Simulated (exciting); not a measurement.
# Core excitons at the O K edge of AlBO3

Aim: the O K absorption edge of AlBO3 with the electron–hole interaction treated explicitly, and what each term of the kernel does.

Calculated with exciting sodium; X-ray absorption, core-level Bethe-Salpeter equation, exchange and statically screened direct term, Tamm-Dancoff, all-electron LAPW+lo LDA.

## 1. The starting structure

The structure is trigonal, space group R-3c (No. 167). Conventional cell: a = 4.464 Å, b = 4.464 Å, c = 13.745 Å, α = 90.00°, β = 90.00°, γ = 120.00°. Al has 6 O at 1.92 Å nearest. Nearest to O lie 1 B at 1.38 Å and 2 Al at 1.92 Å. B has 3 O at 1.38 Å nearest. Farther neighbours and most contacts between anions are not listed.

Structure file:

```
Al O B
1.0
     2.23190    1.28859    4.58167
    -2.23190    1.28859    4.58167
     0.00000   -2.57718    4.58167
Al O B
2 6 2
Direct
  0.50000 0.50000 0.50000
  0.00000 0.00000 0.00000
  0.44098 0.75000 0.05902
  0.75000 0.05902 0.44098
  0.05902 0.44098 0.75000
  0.55902 0.25000 0.94098
  0.25000 0.94098 0.55902
  0.94098 0.55902 0.25000
  0.75000 0.75000 0.75000
  0.25000 0.25000 0.25000
```

Differences between curves are given as r.m.s. difference over r.m.s. height.

## 2. Ground state

The species files are the program's own, with muffin-tin radii set in the input.

File input.xml:

```
<input>
  <title>AlBO3</title>
  <structure speciespath="." autormt="false" epslat="1.0e-5">
    <crystal>
      <basevect>4.2176797368 2.4350785314 8.6580951928</basevect>
      <basevect>-4.2176797368 2.4350785314 8.6580951928</basevect>
      <basevect>0.0000000000 -4.8701570628 8.6580951928</basevect>
    </crystal>
    <species speciesfile="Al.xml" rmt="1.833">
      <atom coord="0.5000000000 0.5000000000 0.5000000000"/>
      <atom coord="0.0000000000 0.0000000000 0.0000000000"/>
    </species>
    <species speciesfile="O.xml" rmt="1.264">
      <atom coord="0.4409800000 0.7500000000 0.0590200000"/>
      <atom coord="0.7500000000 0.0590200000 0.4409800000"/>
      <atom coord="0.0590200000 0.4409800000 0.7500000000"/>
      <atom coord="0.5590200000 0.2500000000 0.9409800000"/>
      <atom coord="0.2500000000 0.9409800000 0.5590200000"/>
      <atom coord="0.9409800000 0.5590200000 0.2500000000"/>
    </species>
    <species speciesfile="B.xml" rmt="1.264">
      <atom coord="0.7500000000 0.7500000000 0.7500000000"/>
      <atom coord="0.2500000000 0.2500000000 0.2500000000"/>
    </species>
  </structure>
  <groundstate do="fromscratch" xctype="LDA_PW" ngridk="3 3 3" rgkmax="6.5" gmaxvr="14" nempty="8" swidth="0.001" maxscl="100" epsengy="1e-5"/>
</input>
```

Started as:

```console
> OMP_NUM_THREADS=1 mpirun -n 4 exciting
```

The log of the run:

```text
EXCITING SODIUM started
********************************************************************************
* Ground-state run starting from atomic densities                              *
********************************************************************************
+ Starting initialization                                                      +
 Lattice vectors (cartesian) :
      4.2176797368      2.4350785314      8.6580951928
     -4.2176797368      2.4350785314      8.6580951928
      0.0000000000     -4.8701570628      8.6580951928
 Reciprocal lattice vectors (cartesian) :
      0.7448627799      0.4300467265      0.2419002166
     -0.7448627799      0.4300467265      0.2419002166
     -0.0000000000     -0.8600934530      0.2419002166
 Unit cell volume                           :     533.5316378954
 Brillouin zone volume                      :       0.4649212827
 Species :    1 (Al)
     parameters loaded from                 :    Al.xml
     name                                   :    aluminium
     nuclear charge                         :     -13.00000000
     electronic charge                      :      13.00000000
     atomic mass                            :   49184.33493000
     muffin-tin radius                      :       1.83300000
     # of radial points in muffin-tin       :     300
     atomic positions (lattice) :
       1 :   0.00000000  0.00000000  0.00000000
       2 :   0.50000000  0.50000000  0.50000000
 Species :    2 (O)
     parameters loaded from                 :    O.xml
     name                                   :    oxygen
     nuclear charge                         :      -8.00000000
     electronic charge                      :       8.00000000
     atomic mass                            :   29165.12203000
     muffin-tin radius                      :       1.26400000
     # of radial points in muffin-tin       :     250
     atomic positions (lattice) :
       1 :   0.94098000  0.25000000  0.55902000
       2 :   0.25000000  0.55902000  0.94098000
       3 :   0.55902000  0.94098000  0.25000000
       4 :   0.05902000  0.75000000  0.44098000
       5 :   0.75000000  0.44098000  0.05902000
       6 :   0.44098000  0.05902000  0.75000000
 Species :    3 (B)
     parameters loaded from                 :    B.xml
     name                                   :    boron
     nuclear charge                         :      -5.00000000
     electronic charge                      :       5.00000000
     atomic mass                            :   19707.24741000
     muffin-tin radius                      :       1.26400000
     # of radial points in muffin-tin       :     250
     atomic positions (lattice) :
       1 :   0.25000000  0.25000000  0.25000000
       2 :   0.75000000  0.75000000  0.75000000
 Total number of atoms per unit cell        :      10
 Spin treatment                             :    spin-unpolarised
 Number of Bravais lattice symmetries       :      12
 Number of crystal symmetries               :      12
 k-point grid                               :       3    3    3
 Total number of k-points                   :       6
 k-point set is reduced with crystal symmetries
 R^MT_min * |G+k|_max (rgkmax)              :       6.50000000
 Species with R^MT_min                      :       2 (O)
 Maximum |G+k| for APW functions            :       5.14240506
 Maximum |G| for potential and density      :      14.00000000
 G-vector grid sizes                        :      45    45    45
 Total number of G-vectors                  :   24699
 Maximum angular momentum used for
     APW functions                          :       8
     computing H and O matrix elements      :       8
     potential and density                  :       8
     inner part of muffin-tin               :       2
 Total nuclear charge                       :     -84.00000000
 Total electronic charge                    :      84.00000000
 Total core charge                          :      24.00000000
 Total valence charge                       :      60.00000000
 Number of empty states                     :       8
 Total number of valence states             :      39
 Maximum Hamiltonian size                   :    1276
 Maximum number of plane-waves              :    1230
 Total number of local-orbitals             :      46
 Exchange-correlation type                  :       3
     Perdew-Wang, Phys. Rev. B 45, 13244 (1992)
 Smearing scheme                            :    Gaussian
 Smearing width                             :       0.00100000
 Using multisecant Broyden potential mixing
+ Ending initialization                                                        +
********************************************************************************
* Groundstate module started                                                   *
********************************************************************************
 Output level for this task is set to normal
+ Self-consistent loop started                                                 +
 Density and potential initialised from atomic data
+ SCF iteration number :    1                                                  +
 Total energy                               :      -993.98464168
 _______________________________________________________________
 Fermi energy                               :         0.26392218
 Kinetic energy                             :       977.23275741
 Coulomb energy                             :     -1877.92955914
 Exchange energy                            :       -87.19602692
 Correlation energy                         :        -6.09181303
 DOS at Fermi energy (states/Ha/cell)       :         0.00000000
 Electron charges :
     core                                   :        24.00000000
     core leakage                           :         0.01292217
     valence                                :        60.00000000
     interstitial                           :        18.71373916
     charge in muffin-tin spheres :
                  atom     1    Al          :        10.50617932
                  atom     2    Al          :        10.50617932
                  atom     3     O          :         6.42985348
                  atom     4     O          :         6.42985348
                  atom     5     O          :         6.42985348
                  atom     6     O          :         6.42985348
                  atom     7     O          :         6.42985348
                  atom     8     O          :         6.42985348
                  atom     9     B          :         2.84739066
                  atom    10     B          :         2.84739066
     total charge in muffin-tins            :        65.28626084
     total charge                           :        84.00000000
 Estimated fundamental gap                  :         0.29448394
        valence-band maximum at    1      0.0000  0.0000  0.0000
     conduction-band minimum at    1      0.0000  0.0000  0.0000
[... further iterations ...]
| Convergence targets achieved. Performing final SCF iteration                 +
 Total energy                               :      -982.55295816
 _______________________________________________________________
 Fermi energy                               :         0.31631756
 Kinetic energy                             :       980.41403574
 Coulomb energy                             :     -1870.96902476
 Exchange energy                            :       -85.95677067
 Correlation energy                         :        -6.04119847
 DOS at Fermi energy (states/Ha/cell)       :         0.00000000
 Electron charges :
     core                                   :        24.00000000
     core leakage                           :         0.01253012
     valence                                :        60.00000000
     interstitial                           :        20.38899328
     charge in muffin-tin spheres :
                  atom     1    Al          :        10.66813562
                  atom     2    Al          :        10.66813562
                  atom     3     O          :         6.06805449
                  atom     4     O          :         6.06805449
                  atom     5     O          :         6.06805449
                  atom     6     O          :         6.06805449
                  atom     7     O          :         6.06805449
                  atom     8     O          :         6.06805449
                  atom     9     B          :         2.93320426
                  atom    10     B          :         2.93320426
     total charge in muffin-tins            :        63.61100672
     total charge                           :        84.00000000
 Estimated fundamental gap                  :         0.21219753
        valence-band maximum at    1      0.0000  0.0000  0.0000
     conduction-band minimum at    5      0.3333  0.3333  0.3333
+ Self-consistent loop stopped                                                 +
 STATE.OUT is written
********************************************************************************
* Groundstate module stopped                                                   *
********************************************************************************
 Total time spent (seconds)                 :       132.96
- CAUTION! Warnings have been written in file WARNING.OUT !                    -
| EXCITING SODIUM stopped                                                      =
```

Wall time 2.2 min (4 MPI ranks of Arm Neoverse V1, shared host).

The warnings file holds hints only, no warning.

The mesh shows a gap of 5.77 eV. Core levels (Dirac, from the valence top):

| atom | level | energy (eV) |
| --- | --- | --- |
| Al | 1s1/2 | -1496.9 |
| Al | 2s1/2 | -100.1 |
| O | 1s1/2 | -500.2 |
| B | 1s1/2 | -170.2 |

## 3. A richer basis for the empty states

Each species file gets more local orbitals, built from u and its energy derivative at 0.15 Ha and u at 0.9 Ha.

input.xml is that of step 2.

File SPECIES.xml, added lines:

```
<lo l="L">  <!-- L = 0, 1, 2 -->
  <wf matchingOrder="0" trialEnergy="0.1500" searchE="false"/>
  <wf matchingOrder="1" trialEnergy="0.1500" searchE="false"/>
  <wf matchingOrder="0" trialEnergy="0.9000" searchE="false"/>
</lo>
```

Started as:

```console
> OMP_NUM_THREADS=1 mpirun -n 4 exciting
```

The log of the run:

```text
EXCITING SODIUM started
********************************************************************************
* Ground-state run starting from atomic densities                              *
********************************************************************************
+ Starting initialization                                                      +
[... lattice and species ...]
 Spin treatment                             :    spin-unpolarised
 Number of Bravais lattice symmetries       :      12
[...]
+ Self-consistent loop stopped                                                 +
 STATE.OUT is written
********************************************************************************
* Groundstate module stopped                                                   *
********************************************************************************
 Total time spent (seconds)                 :       145.70
- CAUTION! Warnings have been written in file WARNING.OUT !                    -
| EXCITING SODIUM stopped                                                      =
[key lines of the parts left out:]
Total energy                               :      -982.55522411
Fermi energy                               :         0.31660172
```

It took 2.5 min on 4 MPI ranks.

Against the first ground state the total energy moves by -6 meV an atom and the gap by 0.00 eV.

(Part 1 of 3 ends here.)

[Banner, clock and machine lines of the logs are left out without a mark of their own.]

[Logs are printed without paths, hosts, clocks, repeated set-up lines and the standing remarks that a program may print on its own settings, such as how far it seeks lower states.]

[Hosts, paths, dates, database ids (printed as entryN), source tags and the programs' standing remarks are cut or masked in the printed files.]
